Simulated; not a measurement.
# How well the gap of GaCuSe2 (I-42d) can be computed, part 3 of 3

Wanted: the gap of GaCuSe2 (I-42d) by functionals, hybrids and G0W0, carried to the basis limit, with what remains uncertain.

Density functionals, hybrids, G0W0, plane waves, PAW. Known limits of the many-body steps: not at the basis limit; mesh may overstate the screening; d shell near the gap, gap tends to lie low; no spin-orbit coupling; coarse k mesh.

So far. Step 8 (G0W0, 4×4×4 mesh, 481 empty bands, screening to 114 eV …): Against the run with 4×4×4 mesh, 170 empty bands, screening to 57 eV, PAW set soft_1 files, the gap moves by −0.28 eV. Step 9 (G0W0, 4×4×4 mesh, 1035 empty bands, screening to 190 …): Against the run with 4×4×4 mesh, 481 empty bands, screening to 114 eV, PAW set soft_1 files, the gap moves by −0.10 eV.

In doubt: masses and optical values from hybrid runs of this build are listed as unsure (step 10), which bears on the screening that GW takes from such a start; one-shot GW on d or f shells is unsure (steps 7, 8, 9, 10, 11), so the values of those runs are not to be relied on.

### Step 10. G0W0@HSE06, 4×4×4 mesh, 1035 empty bands, screening to 190 eV, PAW set soft_1 files

The same correction from a different start measures what one shot leaves open.

This step: G0W0 on HSE06, plane waves, PAW; PAW set soft_1.

File input.yaml:

```yaml
crystal:
  lattice:
    - [-2.80955, 2.80955, 5.513]
    - [2.80955, -2.80955, 5.513]
    - [2.80955, 2.80955, -5.513]
  atoms:
    - { symbol: Ga, position: [0.5, 0.5, 0.0] }
    - { symbol: Ga, position: [0.25, 0.75, 0.5] }
    - { symbol: Cu, position: [0.0, 0.0, 0.0] }
    - { symbol: Cu, position: [0.75, 0.25, 0.5] }
    - { symbol: Se, position: [0.375, 0.37562, 0.50062] }
    - { symbol: Se, position: [0.62438, 0.125, 0.99938] }
    - { symbol: Se, position: [0.875, 0.87438, 0.49938] }
    - { symbol: Se, position: [0.12562, 0.625, 0.00062] }
kpoints:
  mp_grid: { grid: [4, 4, 4] }
hamiltonian:
  xc: hse06
  pseudopotentials: { kind: paw, paw: { folder: soft_1 } }
scf:
  occupations: { method: fixed }
gw:
  n_empty_bands: 1035
  ecut_chi: 190.0
  qp_bands: [v2, c2]
  qp_kpoints: band_edges
  screening: { model: contour_deformation }
```

Started as:

```sh
> dft run input.yaml --threads 3 --pin off --max-ram 92160MiB --backend cuda --events-out ev --progress --plain --runs-dir out --devices 1 --max-vram 13GiB
```

Numbers of over 12 decimals in the logs are rounded to 6 here.

The program printed:

```text
GPUs: using 1 of 1 available (devices: 1).
[...]
GPU FFT provider: cuFFT
GPU libraries: cuBLAS 13.8.2, cuFFT 12.4.0, cuSOLVER 12.3.4
Crystal: 8 atoms, lattice volume = 174.069 Å³
Basis set: ecut = 420 eV, 3451 PW (Γ)
Bands: 77, of which v1, the nominal top of the filled ones, is band 64 counted from 1 (63 counted from 0)
Symmetry: 8 space group operations
[...]
k-points: 13 of 64 (time reversal used)
[...]
1    65     10.5934   -11.4038    -3.7494   -15.1953  0.7956    10.6356    10.6356  root
     1    66     11.0741   -10.3508    -3.5904   -13.9834  0.7988    11.1163    11.1162  root
[...]
12    63      6.6506   -31.0519     4.5078   -26.7737  0.7385     6.8791     6.8801  root
    12    64      6.6506   -31.0519     4.5078   -26.7737  0.7385     6.8791     6.8801  root
    12    65     10.6760   -11.7905    -3.3620   -15.2562  0.7965    10.7799    10.7798  root
    12    66     10.6760   -11.7905    -3.3620   -15.2562  0.7965    10.7799    10.7798  root
[key lines of the parts left out:]
Free energy (F): -42702.324666 eV
Fermi energy:    7.764697 eV
```

Elapsed: 6.5 min, on 1 × NVIDIA H100 80GB HBM3 (shared by 6 runs) with 3 threads of AMD EPYC 7R13 (Zen 3), shared host; peak memory 5.2 GiB; 9.3 min of CPU time.

This step gave:

```
bands summed                                 : 1099
RPA ε∞ on this mesh (eigenvalues)            : 6.953, 6.953, 7.114
plane waves in the screening matrix          : 1033
G0W0 gap on the mesh                         : 1.340 eV
k of the valence top                         : 0, 0, 0
k of the conduction bottom                   : 0, 0, 0
starting gap on the mesh                     : 1.430 eV
least direct G0W0 gap on the computed points : 1.340 eV
```

Against the run with 4×4×4 mesh, 1035 empty bands, screening to 190 eV, PAW set soft_1 files on PBE, the gap moves by +0.69 eV, while the start moved by +1.20 eV.

### Step 11. G0W0@PBE, 4×4×4 mesh, 1035 empty bands, screening to 190 eV, plasmon pole, PAW set soft_1 files

A plasmon pole stands in for the full frequency dependence of the screening; this run shows what that costs in accuracy.

This step: G0W0 on PBE, plane waves, PAW; PAW set soft_1.

Edit input.yaml of step 10 so:

```diff
@@ -17,3 +17,3 @@
 hamiltonian:
-  xc: hse06
+  xc: pbe
   pseudopotentials: { kind: paw, paw: { folder: soft_1 } }
@@ -26,2 +26,2 @@
   qp_kpoints: band_edges
-  screening: { model: contour_deformation }
+  screening: { model: godby_needs }
```

The program printed:

```text
GPUs: using 1 of 1 available (devices: 1).
[...]
GPU FFT provider: cuFFT
GPU libraries: cuBLAS 13.8.2, cuFFT 12.4.0, cuSOLVER 12.3.4
Crystal: 8 atoms, lattice volume = 174.069 Å³
Basis set: ecut = 420 eV, 3451 PW (Γ)
Bands: 77, of which v1, the nominal top of the filled ones, is band 64 counted from 1 (63 counted from 0)
Symmetry: 8 space group operations
[...]
k-points: 13 of 64 (time reversal used)
[...]
1    66     10.7663   -11.7510    -3.6011   -15.4295  0.7956    10.8438    10.8438  root
[...]
12    63      7.6311   -35.1890     6.1978   -28.6278  0.7339     7.2665     7.2676  root
    12    64      7.6311   -35.1890     6.1978   -28.6278  0.7339     7.2665     7.2676  root
    12    65     10.4165   -13.6609    -3.1775   -16.9469  0.7908    10.5250    10.5249  root
    12    66     10.4165   -13.6609    -3.1775   -16.9469  0.7908    10.5250    10.5249  root
[key lines of the parts left out:]
SCF converged after 11 iterations
Free energy (F): -42696.497043 eV
Fermi energy:    8.540614 eV
```

The job ended after 5.5 min (1 × NVIDIA H100 80GB HBM3 (shared by 6 runs) with 3 threads; peak memory 8.9 GiB).

Numbers from this step:

| Item | Value |
| --- | --- |
| bands summed | 1099 |
| plasmon-pole fit frequency | 31.84 eV |
| RPA ε∞ on this mesh (eigenvalues) | 45.69, 45.69, 136.1 |
| plane waves in the screening matrix | 1033 |
| G0W0 gap on the mesh | 0.6710 eV |
| k of the valence top | 0, 0, 0 |
| k of the conduction bottom | 0, 0, 0 |
| starting gap on the mesh | 0.2316 eV |
| least direct G0W0 gap on the computed points | 0.6710 eV |

Against the run with 4×4×4 mesh, 1035 empty bands, screening to 190 eV, PAW set soft_1 files, the gap moves by +0.017 eV.

### Step 12. The ladder

Times are wall times on 1 × NVIDIA H100 80GB HBM3 (shared by 6 runs) with 3 threads of AMD EPYC 7R13 (Zen 3), shared host, good to a factor of about two. G0W0 rows are gaps on the mesh, lowered by the amount that the mesh misses the start's edges, a rough step that assumes the same correction there.

| level | gap (eV) | least direct gap (eV) | time |
| --- | --- | --- | --- |
| PBE | 0.23 | 0.23 | 16 s |
| PBE+SOC | 0.20 | 0.20 | 19 s |
| r2SCAN | 0.63 | 0.63 | 19 s |
| HSE06 | 1.43 | 1.43 | 69 s |
| G0W0@PBE (170 empty bands) | 1.04 | - | 60 s |
| G0W0@PBE (481 empty bands) | 0.76 | - | 1.9 min |
| G0W0@PBE (1035 empty bands) | 0.65 | - | 7.5 min |
| G0W0@HSE06 (1035 empty bands) | 1.34 | - | 6.5 min |
| G0W0@PBE (1035 empty bands, plasmon pole) | 0.67 | - | 5.5 min |

### Step 13. Adding up the best estimate

| term | eV | running total (eV) |
| --- | --- | --- |
| G0W0 on the mesh, top rung | 0.654 | 0.654 |
| to the limit, by a line in one over the bands through the two top rungs | −0.100 | 0.554 |
| spin-orbit change, from PBE | −0.032 | 0.522 |

Changes that are not added in, each against a run with equal bands and cutoff:

| change | eV |
| --- | --- |
| start HSE06 | +0.69 |
| plasmon pole in place of full frequency | +0.02 |

### Step 14. Summary of results

| Quantity | Value |
| --- | --- |
| PBE gap | 0.23 eV, direct |
| HSE06 | 1.43 eV |
| G0W0, top rung on the mesh | 0.65 eV |
| best estimate, G0W0@PBE with spin-orbit change | 0.52 eV |
| GW settings of the top rung | 4×4×4 mesh, 1035 empty bands, screening to 190 eV, PAW set soft_1 files |
| known limits | one-shot GW, static lattice; one k mesh, untested; mesh may overstate the screening; d shell near the gap, gap tends to lie low; coarse k mesh |

The best estimate for G0W0@PBE is 0.52 eV, direct on the mesh, against 0.20 eV at the start (both with spin-orbit coupling). The pair of rungs below gives a limit −0.01 eV away. Of the changes left open the largest, +0.69 eV, comes from starting at HSE06. Among the functionals r2SCAN comes nearest: +0.08 eV from the estimate without its spin-orbit term (0.55 eV). That ranking leans on the start chosen for G0W0. The RPA ε∞ on the GW mesh averages 75.8 against 11.2 from perturbation theory, which takes a denser mesh of its own: the GW mesh overstates the screening, which tends to leave the correction low. All runs took 29 min, 77 % of it in G0W0. Against experiment, by the best estimate: the gap of 0.52 eV lies −1.18 eV from the measured 1.7 eV (transport, 2018); the gap of 0.52 eV lies −1.20 eV from the measured 1.72 eV (transport, 2018). The calculation has static nuclei and no excitons; a measured gap holds zero-point and thermal motion, which mostly lowers it. Since the estimate itself misses experiment by 1.19 eV, nearness to it is no verdict on a functional. The 4×4×4 mesh is coarse for this cell (its supercell is 27 Å along the shortest edge). The RPA ε∞ on it, from the PBE start, is 45.69 and 136.09; such meshes misread the long-range screening, most where the gap is narrow. The RPA ε∞ on this mesh reaches over 25; with a narrow direct gap a coarse mesh can overstate it, and the correction is then too small. A d shell, filled or nearly so, lies near the gap. One-shot GW converges very slowly in bands there, not always from below, and on a semilocal start the gap tends to come out low; starts rich in exact exchange can overshoot instead.

[Paths, hosts, dates, memory and timing lines, banners, echoed tables and standing remarks are left out of the program output.]

[Logs are printed without paths, hosts, clocks, repeated set-up lines and the standing remarks that a program may print on its own settings, such as how far it seeks lower states.]

[Runs of the session that timed out or met a known fault of the program may be left out.]

[Cells called generated may have been cut or substituted from an entry of the Crystallography Open Database or the Materials Project.]

[Hosts, paths, dates, database ids (printed as entryN), source tags and the programs' standing remarks are cut or masked in the printed files.]
